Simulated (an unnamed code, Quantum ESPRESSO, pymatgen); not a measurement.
# How much do settings and programs move the PBE cell of LiTaO3?, part 2 of 2

The experiment: a structure determination of LiTaO3 (doi:10.1107/S010876819600777X, 1997; from the Crystallography Open Database) gives coordinates of symmetry R3c and, in the standard setting, a = 5.1540 Å, c = 13.7830 Å, at 293 K. Of 1 other database entry left by a screen for date, conditions and known doubts (one for each paper, copies merged, outliers from papers on other subjects dropped), 1 agrees within 0.3 % on the edges; its volume differs by less than 0.1 %. The calculations give a static lattice, without the thermal and zero-point expansion that the measured cell holds, so a cell somewhat smaller than measured can be the better one. Before PBE is judged against this, how far do numerical settings and the program move its result?

Plane-wave DFT relaxations.

So far. Step 4 (PBE, k-mesh 8×8×8): PBE, k-mesh 8×8×8: volume error +2.4 %, against +2.4 % for PBE; the edges move by 0.00 % at most. Step 5 (PBE, norm-conserving): PBE, norm-conserving: volume error +2.5 %, against +2.4 % for PBE; the edges move by 0.08 % at most.

## Step 6: PBE, smearing 0.01 eV

Level of this step: DFT, PBE, plane waves, PAW files of the set soft_1, scalar-relativistic, no spin, cell and ions relaxed at zero pressure, no thermal or zero-point expansion; PAW set soft_1 (unnamed code).

This run takes the base input with another smearing width, since occupation smearing acts like an electronic temperature.

input.yaml reads:

```yaml
crystal:
  lattice:
    - [2.577, 1.4878316437, 4.5943333333]
    - [-2.577, 1.4878316437, 4.5943333333]
    - [0.0, -2.9756632874, 4.5943333333]
  atoms:
    - { symbol: Li, position: [0.2808, 0.2808, 0.2808] }
    - { symbol: Li, position: [0.7808, 0.7808, 0.7808] }
    - { symbol: Ta, position: [0.0009, 0.0009, 0.0009] }
    - { symbol: Ta, position: [0.5009, 0.5009, 0.5009] }
    - { symbol: O, position: [0.11927, 0.3637, 0.72643] }
    - { symbol: O, position: [0.72643, 0.11927, 0.3637] }
    - { symbol: O, position: [0.3637, 0.72643, 0.11927] }
    - { symbol: O, position: [0.22643, 0.8637, 0.61927] }
    - { symbol: O, position: [0.8637, 0.61927, 0.22643] }
    - { symbol: O, position: [0.61927, 0.22643, 0.8637] }
kpoints:
  mp_grid: { grid: [6, 6, 6] }
scf:
  occupations: { method: fermi_dirac, width: 0.01 }
hamiltonian:
  xc: pbe
  pseudopotentials: { kind: paw, paw: { folder: soft_1 } }
relax:
  f_tol: 0.01
  max_steps: 60
  cell: { stress_tol: 0.02 }
output:
  forces: true
  stress: true
```

Launch:

```bash
dft run input.yaml --threads 8 --pin off --max-ram 16384MiB --backend cpu --events-out ev --progress --plain --runs-dir out
```

Numbers of over 12 decimals in the logs are rounded to 6 here.

The program printed:

```text
[...]
Crystal: 10 atoms, lattice volume = 105.692 Å³
Basis set: ecut = 420 eV, 2079 PW (Γ), exchange–correlation on 80×80×80 points (8 copies of the dense FFT grid, shifted against one another)
Bands: 44, of which v1, the nominal top of the filled ones, is band 34 counted from 1 (33 counted from 0)
Symmetry: 6 space group operations
[...]
- { symbol: Ta, position: [0.00023275, 0.00023275, 0.00023275] }
    - { symbol: Ta, position: [0.500233, 0.500233, 0.500233] }
    - { symbol: O, position: [0.119135, 0.362483, 0.726948] }
    - { symbol: O, position: [0.726948, 0.119135, 0.362483] }
    - { symbol: O, position: [0.362483, 0.726948, 0.119135] }
    - { symbol: O, position: [0.226948, 0.862483, 0.619135] }
    - { symbol: O, position: [0.862483, 0.619135, 0.226948] }
    - { symbol: O, position: [0.619135, 0.226948, 0.862483] }
[key lines of the parts left out:]
SCF converged after 5 iterations
Free energy (F): -23692.832816 eV
Fermi energy:    9.221220 eV
P = ⅓ Tr σ = -0.0007 GPa (-0.007 kbar)
```

It took 20 s on 8 threads of Arm Neoverse V1, shared host; peak memory 0.56 GiB; 2.4 min of CPU time.

Conventional cell: a = 5.1909 Å (+0.72 %), c = 13.9143 Å (+0.95 %); volume 10.823 Å³ an atom.

PBE, smearing 0.01 eV: volume error +2.4 %, against +2.4 % for PBE; the edges move by 0.00 % at most, and across a gap the smearing has little to act on.

## Step 7: PBE (QE, GBRV)

Another program, Quantum ESPRESSO, with other potentials tests how much of the PBE result belongs to the implementation.

pw.in reads:

```
&control
  calculation = 'vc-relax'
  pseudo_dir = './'
  outdir = './tmp'
  disk_io = 'none'
  tstress = .true.
  tprnfor = .true.
  forc_conv_thr = 3.89e-04
  etot_conv_thr = 1.0e-4
  nstep = 60
/
&system
  ibrav = 0
  nat = 10
  ntyp = 3
  ecutwfc = 40
  ecutrho = 240
  occupations = 'smearing'
  smearing = 'fd'
  degauss = 0.00367
/
&electrons
  conv_thr = 5.0e-08
  mixing_beta = 0.4
  electron_maxstep = 120
/
&ions
/
&cell
  press_conv_thr = 0.15
/
ATOMIC_SPECIES
  Li 6.940 li_pbe_v1.4.uspp.F.UPF
  Ta 180.948 ta_pbe_v1.uspp.F.UPF
  O 15.999 o_pbe_v1.2.uspp.F.UPF
CELL_PARAMETERS angstrom
  2.57700000 1.48783164 4.59433333
  -2.57700000 1.48783164 4.59433333
  0.00000000 -2.97566329 4.59433333
ATOMIC_POSITIONS crystal
  Li 0.28080000 0.28080000 0.28080000
  Li 0.78080000 0.78080000 0.78080000
  Ta 0.00090000 0.00090000 0.00090000
  Ta 0.50090000 0.50090000 0.50090000
  O 0.11927000 0.36370000 0.72643000
  O 0.72643000 0.11927000 0.36370000
  O 0.36370000 0.72643000 0.11927000
  O 0.22643000 0.86370000 0.61927000
  O 0.86370000 0.61927000 0.22643000
  O 0.61927000 0.22643000 0.86370000
K_POINTS automatic
  6 6 6 0 0 0
```

Launch:

```bash
OMP_NUM_THREADS=1 mpirun -n 8 pw.x -nk 8 -in pw.in > pw.x.log
```

The program printed:

```text
Program PWSCF v.7.5 starts

     This program is part of the open-source Quantum ESPRESSO suite
     for quantum simulation of materials; please cite
         "P. Giannozzi et al., J. Phys.:Condens. Matter 21 395502 (2009);
         "P. Giannozzi et al., J. Phys.:Condens. Matter 29 465901 (2017);
         "P. Giannozzi et al., J. Chem. Phys. 152 154105 (2020);
          URL
     in publications or presentations arising from this work. More details at

[...]
-0.00000000   0.00000400   0.00000000           -0.00        0.59        0.00
   0.00000000   0.00000000   0.00000533            0.00        0.00        0.78

     Message from routine punch:
     Nothing written, as per user request (disk_io='none')

     [... timings left out ...]
=------------------------------------------------------------------------------=
   JOB DONE.
=------------------------------------------------------------------------------=
[key lines of the parts left out:]
!    total energy              =    -507.61966775 Ry
the Fermi energy is     9.6793 ev
convergence has been achieved in  12 iterations
```

Conventional cell: a = 5.1836 Å (+0.57 %), c = 13.9030 Å (+0.87 %); volume 10.784 Å³ an atom.

PBE (QE, GBRV): volume error +2.0 %, against +2.4 % for PBE; the edges move by 0.14 % at most.

## Step 8: PBE, k-mesh 1×1×1

The next run changes the settings shown in the input.

input.yaml, as its differences from that of step 6:

```diff
@@ -17,5 +17,6 @@
 kpoints:
-  mp_grid: { grid: [6, 6, 6] }
+  mp_grid: { grid: [1, 1, 1] }
 scf:
-  occupations: { method: fermi_dirac, width: 0.01 }
+  occupations: { method: fermi_dirac, width: 0.05 }
+  max_iter: 80
 hamiltonian:
@@ -25,3 +26,3 @@
   f_tol: 0.01
-  max_steps: 60
+  max_steps: 30
   cell: { stress_tol: 0.02 }
```

Launch:

```bash
dft run input.yaml --threads 8 --pin off --max-ram 16384MiB --backend cpu --events-out ev --progress --plain --runs-dir out
```

The program printed:

```text
[...]
Crystal: 10 atoms, lattice volume = 105.692 Å³
Basis set: ecut = 420 eV, 2079 PW (Γ), exchange–correlation on 80×80×80 points (8 copies of the dense FFT grid, shifted against one another)
Bands: 44, of which v1, the nominal top of the filled ones, is band 34 counted from 1 (33 counted from 0)
Symmetry: 6 space group operations
[...]
k-points: 1
[...]
SCF iter   1: F=—  HF=-23690.614152 eV  |F-HF|=—  |Δ(HF+E_count)|=         —  Δρ=8.61e-2  dr2=6.93e0  ethr=3.10e-3  ⟨swp⟩=6.0  Hψ=181  notcnv=0  defer=1
[...]
SCF iter   8: F=-23689.398986 eV  HF=-23689.398986 eV  |F-HF|=4.36e-8  |Δ(HF+E_count)|=   1.22e-6  Δρ=5.42e-6  dr2=3.10e-8  ethr=1.47e-10  ⟨swp⟩=5.0  Hψ=149  notcnv=0
SCF 1 converged in 8 iterations: F = -23689.398986 eV  dr2 = 3.10e-8
[...]
relax step   1: F+E_penalty+E_count = -23689.39898572 eV  Δ(F+E_penalty+E_count) = +0.000e0 eV  max|allowed force component| = 6.255e0 eV/Å  Δτ_max = 0.0000 Å  P = +10.726 GPa  Ω = 105.692 Å³  (8 SCF iters, dr2 threshold 1.00e-7 eV, accepted)
[...]
relax step   2: F+E_penalty+E_count = -23690.90633449 eV  Δ(F+E_penalty+E_count) = -1.507e0 eV  max|allowed force component| = 1.950e0 eV/Å  Δτ_max = 0.1819 Å  P = -6.805 GPa  Ω = 109.226 Å³  energy of the carried Pulay correction = -7.446e-3 eV  (7 SCF iters, dr2 threshold 1.00e-6 eV, accepted)
[...]
relax step   5: F+E_penalty+E_count = -23691.52518195 eV  Δ(F+E_penalty+E_count) = -1.769e-2 eV  max|allowed force component| = 8.057e-2 eV/Å  Δτ_max = 0.0451 Å  P = -0.232 GPa  Ω = 110.059 Å³  energy of the carried Pulay correction = -9.167e-3 eV  (6 SCF iters, dr2 threshold 1.00e-6 eV, accepted)
[...]
relax step  10: F+E_penalty+E_count = -23691.54660425 eV  Δ(F+E_penalty+E_count) = +4.780e-5 eV  max|allowed force component| = 1.852e-3 eV/Å  Δτ_max = 0.0014 Å  P = +0.023 GPa  Ω = 109.669 Å³  energy of the carried Pulay correction = -4.601e-4 eV  (5 SCF iters, dr2 threshold 7.06e-7 eV, accepted)
[...]
relax step  12: F+E_penalty+E_count = -23691.54658412 eV  Δ(F+E_penalty+E_count) = +1.850e-8 eV  max|allowed force component| = 3.087e-4 eV/Å  Δτ_max = 0.0000 Å  P = +0.001 GPa  Ω = 109.680 Å³  stress off target by 8.84e-3 GPa  SCF on the basis re-selected at this cell (its energy is not comparable with the rows above)  (5 SCF iters)
basis re-selected at this cell: Δ(F+E_penalty+E_count) = +1.850e-8 eV, ΔP = +0.001 GPa vs the last step (what re-selecting the basis moved, of the pressure what is left beyond the Pulay correction that the steps carried, after the strain that the cell walked since its last selection, with what the two solves' SCF thresholds leave and, on support functions, any second-order correction that the steps lacked; it is no m [...]
SCF converged after 5 iterations
Free energy (F): -23691.546584 eV
[...]
Internal energy: -23691.546584 eV  (E = F + TS)
E sigma→0 (E₀):  -23691.546584 eV
Fermi energy:    9.590410 eV
[...]
--- Forces (eV/Å), atoms counted from 1 ---
  atom   1  Li    -0.00000000    -0.00000000     0.00014634
  atom   2  Li     0.00000000    -0.00000000     0.00014634
  atom   3  Ta    -0.00000000     0.00000000    -0.00030884
  atom   4  Ta     0.00000000     0.00000000    -0.00030884
  atom   5  O     -0.00006537     0.00000918     0.00005387
  atom   6  O      0.00002473    -0.00006121     0.00005387
  atom   7  O      0.00004064     0.00005202     0.00005387
  atom   8  O     -0.00004064     0.00005202     0.00005387
  atom   9  O      0.00006537     0.00000918     0.00005387
  atom  10  O     -0.00002473    -0.00006121     0.00005387
  max |Σ_I F_I| component: 1.78e-6 eV/Å
--- Stress (GPa, compression-positive) ---
       -0.002276      -0.000000       0.000000
       -0.000000      -0.002276      -0.000000
        0.000000      -0.000000       0.008844
  P = ⅓ Tr σ = 0.0014 GPa (0.014 kbar)
--- Relaxed structure (10 steps of the walk, 10 accepted, 2 SCFs on fresh bases) ---
[...]
cell:  # Å, volume = 109.6798 Å³
    - [2.562219, 1.479298, 4.822845]
    - [-2.562219, 1.479298, 4.822845]
    - [1.4962860856709738e-17, -2.958596, 4.822845]
  atoms:
    - { symbol: Li, position: [0.293665, 0.293665, 0.293665] }
    - { symbol: Li, position: [0.793665, 0.793665, 0.793665] }
    - { symbol: Ta, position: [0.010889, 0.010889, 0.010889] }
    - { symbol: Ta, position: [0.510889, 0.510889, 0.510889] }
    - { symbol: O, position: [0.102935, 0.371731, 0.711880] }
    - { symbol: O, position: [0.711880, 0.102935, 0.371731] }
    - { symbol: O, position: [0.371731, 0.711880, 0.102935] }
    - { symbol: O, position: [0.211880, 0.871731, 0.602935] }
    - { symbol: O, position: [0.871731, 0.602935, 0.211880] }
    - { symbol: O, position: [0.602935, 0.211880, 0.871731] }
```

Wall time 3.6 s (8 threads); peak memory 0.34 GiB; 17 s of CPU time.

The run finished. A setting was moved off its sound value on purpose, so it serves as a test and not as the result.

The fault put into the input: one k-point for a small cell (grid = [1, 1, 1]).

Cell at the end: a = 5.124 Å, c = 14.469 Å, against 5.191, 13.914 Å for PBE.

So few k-points sample the bands at unrepresentative places. The cure is a mesh converged for this cell size.

## Step 9: All runs together

| run | Δa (%) | Δc (%) | c/a | ΔV (%) | largest atom shift from the start (Å) | wall time |
| --- | --- | --- | --- | --- | --- | --- |
| PBE | +0.72 | +0.95 | 2.6805 | +2.4 | 0.021 | 22 s |
| PBE, cutoff 600 eV | +0.72 | +0.95 | 2.6803 | +2.4 | 0.020 | 20 s |
| PBE, k-mesh 8×8×8 | +0.72 | +0.95 | 2.6805 | +2.4 | 0.021 | 39 s |
| PBE, norm-conserving | +0.73 | +1.04 | 2.6825 | +2.5 | 0.023 | 2 min |
| PBE, smearing 0.01 eV | +0.72 | +0.95 | 2.6805 | +2.4 | 0.021 | 20 s |
| PBE (QE, GBRV) | +0.57 | +0.87 | 2.6821 | +2.0 | 0.018 | – |

The measured c/a is 2.6742. Shifts are changes of fractional coordinates times the final cell. The unnamed code times are on 8 threads of Arm Neoverse V1, shared host.

## Step 10: Summary of results

```yaml
measured_volume: 10.569 Å³ an atom
pbe_base_settings: 10.823 Å³ an atom (+2.4 %)
range_over_the_runs_of_the_table: +2.0 to +2.5 %
```

**Reading.** Among the runs of the table, settings and programs move the PBE volume by 0.4 points at most (PBE (QE, GBRV)) and single edges by 0.14 %, against a volume error of +2.4 % in the base run. A denser mesh and a higher cutoff move no edge by more than 0.01 %. Across programs and their potentials the volume differs by -0.4 points (PBE (QE, GBRV)); their own cutoffs and meshes weren't tested, so this compares set-ups and not programs. Thermal and zero-point motion add to the measured volume, from a few tenths of a percent in stiff or open networks to a few percent in soft salts, soft metals and crystals of the lightest elements. A static lattice lacks it, so the fair target lies below the measured volume, by an amount that wasn't calculated. No run shown here has spin-orbit coupling, which can matter for elements this heavy. The series held 15 more runs that this account leaves out, of which 5 used unsound settings on purpose. Their results may lie outside the ranges given here.

[Logs are printed without paths, hosts, clocks, repeated set-up lines and the standing remarks that a program may print on its own settings, such as how far it seeks lower states.]

[Hosts, paths, dates, database ids (printed as entryN), source tags and the programs' standing remarks are cut or masked in the printed files.]

[Quantum ESPRESSO's closing line is left out.]
